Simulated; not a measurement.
# Al2O3 (R-3c): Tl_Al, q = −1, part 2 of 2

One charge state (−1) of a substitutional impurity in Al2O3 (R-3c), run in a cell of 80 host atoms with 1 Al taken out and 1 Tl put in.

Plane-wave PAW DFT, PBEsol; relaxation and single points of a defect supercell at fixed charge in a uniform background.

So far: Set-up; Relaxation, PBEsol.

**3. Single point**

Level of this step: plane-wave PAW DFT, PBEsol; single point of a charged defect supercell on the structure relaxed with PBEsol; PAW set soft_1.

Defect states can disperse in a cell of this size, so the energy is taken again at a 2×2×2 shifted mesh, on the relaxed structure. This run also reports how far each state near the gap is spread, and the spin density at the nuclei.

The sampling is now a 2×2×2 shifted mesh.

Contents of qm1_M1.point/input.yaml:

```yaml
crystal:
  checkpoint: "../qm1_M1.relax.run"
  host: checkpoint
total_charge: -1
basis:
  ecutwfc: 420
  xc_grid: 2
hamiltonian:
  xc: pbesol
  pseudopotentials: { kind: paw, paw: { folder: soft_1 }, xc_functional: pbe }
kpoints:
  mp_grid: { grid: [2, 2, 2], shift: [0.5, 0.5, 0.5] }
magnetization:
  spin_polarized: true
  initial_magnetization: 1
  spin_locking: { lock_magnetization: hard }
scf:
  occupations: { method: fermi_dirac, width: 0.01 }
  max_iter: 100
output:
  forces: true
  eigenvalues: true
  charged_corrections:
    epsilon: [3.29, 3.29, 3.26]
    static_epsilon: [9.66, 9.66, 11.75]
    defect_position: [0.426023, 0.426023, 0.426023]
  eigenstates: { localisation: true }
  populations: true
  efg: {}
checkpoint:
  read: "../qm1_M1.relax.run"
  write: "../qm1_M1.point.run"
  compress: false
  write_wavefunctions: false
  write_every: 100000
```

Launch:

```
$ dft run input.yaml --threads 4 --pin off --max-ram 7536MiB --backend cpu --events-out ev --progress --plain --runs-dir out
```

Numbers of over 12 decimals in the logs are rounded to 6 here.

What it wrote:

```text
[...]
Warning: at least one further symmetry operation maps every atom of the structure, as the run holds it, onto an atom to within 1.95e-5 (fractional), and is not used: to satisfy it, and what else the atoms miss by up to 2.00e-5, twice [...]
crystal.checkpoint: the structure is that of <dir>, a `relax` run, at its step 7: its result, under pbesol at a charge of -1 e; 80 atoms read, 0 with a starting moment; crystal.structure_sha256 for this input is
Tl: output.efg is read without spin–orbit coupling, which moves field gradients at and beside such atoms by some per cent and up to a factor of two; PAW files take it under magnetization.noncollinear and magnetization.spin_orbit
[...]
Crystal: 80 atoms, lattice volume = 684.717 Å³
Basis set: ecut = 420 eV, 13355 PW (Γ), exchange–correlation on 144×144×144 points (8 copies of the dense FFT grid, shifted against one another)
Bands: 278, of which v1, the nominal top of the filled ones, is band 198 counted from 1 (197 counted from 0)
Symmetry: 1 space group operations
[...]
k-points: 4 of 8 (time reversal used)
[...]
Starting moments: Σ|m| = 1 μB on 80 of 80 sites; this step starts from the density that it was given
[...]
iter 1 solved again at ethr=6.02e-7 eV; its pass at ethr=3.10e-3 eV (dr2=2.38e-3 eV) is discarded
[...]
SCF iter   7: F=-54583.966507 eV  HF=-54583.966507 eV  |F-HF|=4.51e-10  |Δ(HF+E_count)|=   3.40e-9  Δρ=4.96e-7 (↑4.96e-7 ↓4.85e-7)  dr2=4.56e-9  dr2_m=1.36e-10  M=1.000 μB ∫|m|=1.095 μB  ethr=1.23e-11  ⟨swp⟩=3.1  Hψ=4704  notcnv=0
SCF 1 converged in 7 iterations: F = -54583.966507 eV  dr2 = 4.56e-9
[...]
SCF converged after 7 iterations
Stability checked in part: among states of this total moment the steps that led to this state did not find it unstable. No probe was made; neither looks for a lower state of another moment (fixed_total_moment; see scf.lower_state_search)
Magnetization: 1.0000 μB (198.0000 up, 197.0000 down)
Absolute magnetization: 1.0713 μB (∫|ρ↑−ρ↓|, with the PAW one-centre terms)
[...]
Per-site moments (μB) at R_I (Å): [(-0.000246467, 0.785770), (0.135437, 0.875684), (0.00016816, 0.767791), [... 77 left out ...]
Free energy (F): -54583.966507 eV
[...]
Internal energy: -54583.966507 eV  (E = F + TS)
E sigma→0 (E₀):  -54583.966507 eV
Fermi energy:    12.159814 (↑ 13.211826, ↓ 10.342111) eV
[...]
--- Forces (eV/Å), atoms counted from 1 ---
  atom   1  Al     0.00003340     0.00006776     0.03027258
  atom   2  Tl     0.00095899    -0.00024984     0.00340355
  [... 15 atoms left out ...]
  atom  18  O      0.00609416    -0.02286707    -0.02762707
  [... 1 atom left out ...]
  atom  20  O     -0.06831985    -0.10521323     0.02498726
  [... 4 atoms left out ...]
  atom  25  O     -0.02313354     0.00599967    -0.02750229
  atom  26  O     -0.05756117     0.11200387     0.02536081
  [... 6 atoms left out ...]
  atom  33  Al     0.02940525     0.02057686     0.00507537
  [... 13 atoms left out ...]
  atom  47  O      0.01659390     0.01675579    -0.02775891
  [... 1 atom left out ...]
  atom  49  O      0.12523000    -0.00637160     0.02515537
  [... 3 atoms left out ...]
  atom  53  Al    -0.03187216     0.01500227     0.00488933
  [... 27 atoms left out ...]
  max |Σ_I F_I| component: 9.41e-6 eV/Å
--- PAW observables at the nuclei: V_zz in 10²¹ V/m², potentials from the cell's mean, atoms counted from 1 ---
  atom   1  Al V_zz =    +0.475092   η = 0.0002   by run symmetry: allowed
            electrostatic potential = -1232.231348 V   contact ρ = 10081.557810 e/Å³   contact ρ_s (e/Å³): all electrons -0.012297, valence -0.012419
  atom   2  Tl V_zz =   +34.892801   η = 0.0005   by run symmetry: allowed
[...]
atom  18  O  V_zz =    -4.369244   η = 0.7411   by run symmetry: allowed
[...]
atom  20  O  V_zz =    +2.724339   η = 0.8031   by run symmetry: allowed
[...]
atom  25  O  V_zz =    -4.369261   η = 0.7413   by run symmetry: allowed
[...]
atom  26  O  V_zz =    +2.724397   η = 0.8034   by run symmetry: allowed
[...]
atom  33  Al V_zz =    -0.741727   η = 0.9266   by run symmetry: allowed
[...]
atom  47  O  V_zz =    -4.369371   η = 0.7411   by run symmetry: allowed
[...]
atom  49  O  V_zz =    +2.724505   η = 0.8032   by run symmetry: allowed
[...]
atom  53  Al V_zz =    -0.741710   η = 0.9259   by run symmetry: allowed
[...]
F Makov-Payne    = n/a  (the rows are of the electrons' constant alone; dft place-levels tells what screens the charge)
[...]
--- Band table (eV; the first three rows and the last of 8) ---
[...]
[... further k-points left out ...]
--- Löwdin populations: 80 sites ---
  site symbol       q [e]    m [muB]
     0     Al      1.7698    -0.0005
     1     Tl     12.2760     0.4204
  [... 15 atoms left out ...]
    17      O      6.7841     0.0278
  [... 1 atom left out ...]
    19      O      6.7588     0.1293
  [... 4 atoms left out ...]
    24      O      6.7841     0.0278
    25      O      6.7588     0.1293
  [... 6 atoms left out ...]
    32     Al      1.7526     0.0001
  [... 13 atoms left out ...]
    46      O      6.7841     0.0278
  [... 1 atom left out ...]
    48      O      6.7589     0.1293
  [... 3 atoms left out ...]
    52     Al      1.7526     0.0001
  [... 27 atoms left out ...]
  spilling = 0.007808 (of n_electrons = 395.000000)
```

The job ended after 2.5 min (4 threads of Arm Neoverse V1, shared host; peak memory 4.1 GiB; 9.7 min of CPU time).

Under PBEsol at a 2×2×2 shifted mesh the largest force component on this structure is 0.13 eV/Å, so it isn't at rest in these settings.

From eigenstates.tsv, first k-point; energies on the run's zero. The participation number counts the atoms that a state is spread over, of 80; bands count from 0.

| spin | band | energy (eV) | occupation | participation | largest share on | share |
| --- | --- | --- | --- | --- | --- | --- |
| down | 191 | 7.694 | 1.00 | 41.8 | O6 | 0.05 |
| down | 192 | 7.878 | 1.00 | 16.0 | O25 | 0.13 |
| down | 193 | 7.888 | 1.00 | 23.6 | O18 | 0.09 |
| down | 194 | 7.917 | 1.00 | 17.7 | O18 | 0.12 |
| down | 195 | 8.335 | 1.00 | 14.4 | O20 | 0.11 |
| down | 196 | 8.392 | 1.00 | 15.3 | O20 | 0.10 |
| down | 197 | 12.290 | 0.00 | 6.0 | Tl2 | 0.34 |
| down | 198 | 14.420 | 0.00 | 75.2 | Tl2 | 0.03 |
| down | 199 | 15.596 | 0.00 | 59.8 | Tl2 | 0.06 |
| down | 200 | 16.396 | 0.00 | 31.7 | Tl2 | 0.13 |
| down | 201 | 16.634 | 0.00 | 37.7 | Tl2 | 0.08 |
| up | 192 | 7.806 | 1.00 | 17.5 | O18 | 0.12 |
| up | 193 | 7.846 | 1.00 | 28.3 | O18 | 0.08 |
| up | 194 | 7.869 | 1.00 | 20.9 | O18 | 0.10 |
| up | 195 | 8.188 | 1.00 | 15.8 | O18 | 0.09 |
| up | 196 | 8.251 | 1.00 | 16.3 | O18 | 0.09 |
| up | 197 | 11.890 | 1.00 | 5.9 | Tl2 | 0.35 |
| up | 198 | 14.394 | 0.00 | 76.0 | Tl2 | 0.03 |
| up | 199 | 15.533 | 0.00 | 46.9 | Tl2 | 0.09 |
| up | 200 | 16.289 | 0.00 | 29.7 | Tl2 | 0.14 |
| up | 201 | 16.518 | 0.00 | 30.1 | Tl2 | 0.11 |
| up | 202 | 16.535 | 0.00 | 26.5 | Tl2 | 0.12 |

Under PBEsol at the first k-point of a 2×2×2 shifted mesh, the highest filled state is spin up, spread over 6 of 80 atoms, and the lowest empty one, 0.40 eV above it, is spin down, spread over 6 of 80 atoms.

Valence electrons by atom (Löwdin), nearest atoms first, with the excess over far atoms of the same element, which can also hold differences between inequivalent host sites (the log counts sites from 0):

| atom | distance from the centre (Å) | electrons | excess |
| --- | --- | --- | --- |
| Tl2 | 0.45 | 12.276 | - |
| O25 | 2.13 | 6.784 | 0.006 |
| O18 | 2.13 | 6.784 | 0.006 |
| O47 | 2.13 | 6.784 | 0.006 |
| O20 | 2.25 | 6.759 | -0.020 |
| O49 | 2.26 | 6.759 | -0.020 |
| O26 | 2.26 | 6.759 | -0.020 |
| Al1 | 2.55 | 1.770 | 0.019 |

The largest moments in the atoms' spheres: Tl2 0.14, O20 0.12, O26 0.12, O49 0.12, O18 0.03, O25 0.03 μB.

Isotropic hyperfine couplings from the contact spin densities (Fermi contact term with core polarisation, no dipolar part), the largest:

| atom | isotope | distance from the centre (Å) | contact spin density (e/Å³) | A (MHz) |
| --- | --- | --- | --- | --- |
| Tl2 | 205Tl | 0.45 | 268 | 104067.0 |
| O26 | 17O | 2.26 | 1.08 | -96.8 |
| O20 | 17O | 2.25 | 1.08 | -96.8 |
| O49 | 17O | 2.26 | 1.08 | -96.8 |
| O25 | 17O | 2.13 | 0.256 | -23.0 |
| O47 | 17O | 2.13 | 0.256 | -23.0 |
| O18 | 17O | 2.13 | 0.256 | -23.0 |
| O76 | 17O | 4.26 | 0.0940 | -8.4 |
| O79 | 17O | 4.27 | 0.0940 | -8.4 |
| O80 | 17O | 4.27 | 0.0940 | -8.4 |

From the caveats of place-levels on the PBEsol run of this state at a 2×2×2 shifted mesh, each cut to its opening words:

- charge −1 (1 μB): its alignment with the host at atomic sites is doubtful: the mean over the far sites moves by -0.0994 eV from their farther parts to their nearer, more than [...]
- charge −1 (1 μB): its displacements don't fall off away from the defect: farther atoms stand 0.019 Å off the host's places

**4. Summary of results**

```
charge                                                                 : −1
total moment                                                           : 1.00 μB, locked in the input
energy gained in the first finished relaxation of this state as set up : 8.29 eV, from the randomly displaced start
largest displacement from the ideal sites                              : 0.46 Å
neighbours of Tl2                                                      : O 2.12, O 2.12, O 2.12, O 2.46, O 2.46, O 2.46 Å
correction by place-levels, image charge and alignment (PBEsol)        : -0.08 eV
move of Tl2 off its site                                               : 0.46 Å
highest filled state at the first k-point                              : spin up, spread over 6 of 80 atoms
lowest empty state at the first k-point                                : 0.40 eV above it, spin down, spread over 6 of 80 atoms
largest moment in an atom's sphere                                     : 0.14 μB on Tl2
largest contact hyperfine coupling                                     : 104067 MHz (205Tl, Tl2)
```

At charge −1 the cell relaxes by 8.29 eV from its start (a figure that depends in part on that start) in its first finished relaxation; after the last one (PBEsol) atoms stand up to 0.46 Å from the ideal sites; at the first k-point the highest filled state is spread over 6 of 80 atoms and the lowest empty one lies 0.40 eV above it. place-levels (PBEsol) holds charge −1 at 1 μB, and puts (0/−1) at 4.64 eV and (−1/−2) at 4.97 eV above the valence top, with a gap of 6.04 eV. The energy fell by 8.293 eV from the randomly displaced start; against the sites as typed, Tl2 ends farthest off, by 0.46 Å, once the mean shift is taken out. Against a neutral run at the same places, place-levels reads the difference in charge as narrow (1.16 Å where it is widest against the cell, wide from 1.36 Å); the carrier so read can be that of either run. Limits: PBEsol makes the gap too small and tends to spread out bound carriers; spin–orbit coupling, which can matter with heavy atoms, is left out; force components of up to 0.13 eV/Å remain in a run at the final settings.

[Logs are printed without paths, hosts, clocks, repeated set-up lines and the standing remarks that a program may print on its own settings, such as how far it seeks lower states.]

[Hosts, paths, dates, database ids (printed as entryN), source tags and the programs' standing remarks are cut or masked in the printed files.]

[A defect's name tells the site on which it was built; relaxed atoms can leave that site.]

[For some hosts the program warned that the k-mesh of the response run may be too coarse for force constants and the static dielectric constant; such warnings are not shown here.]
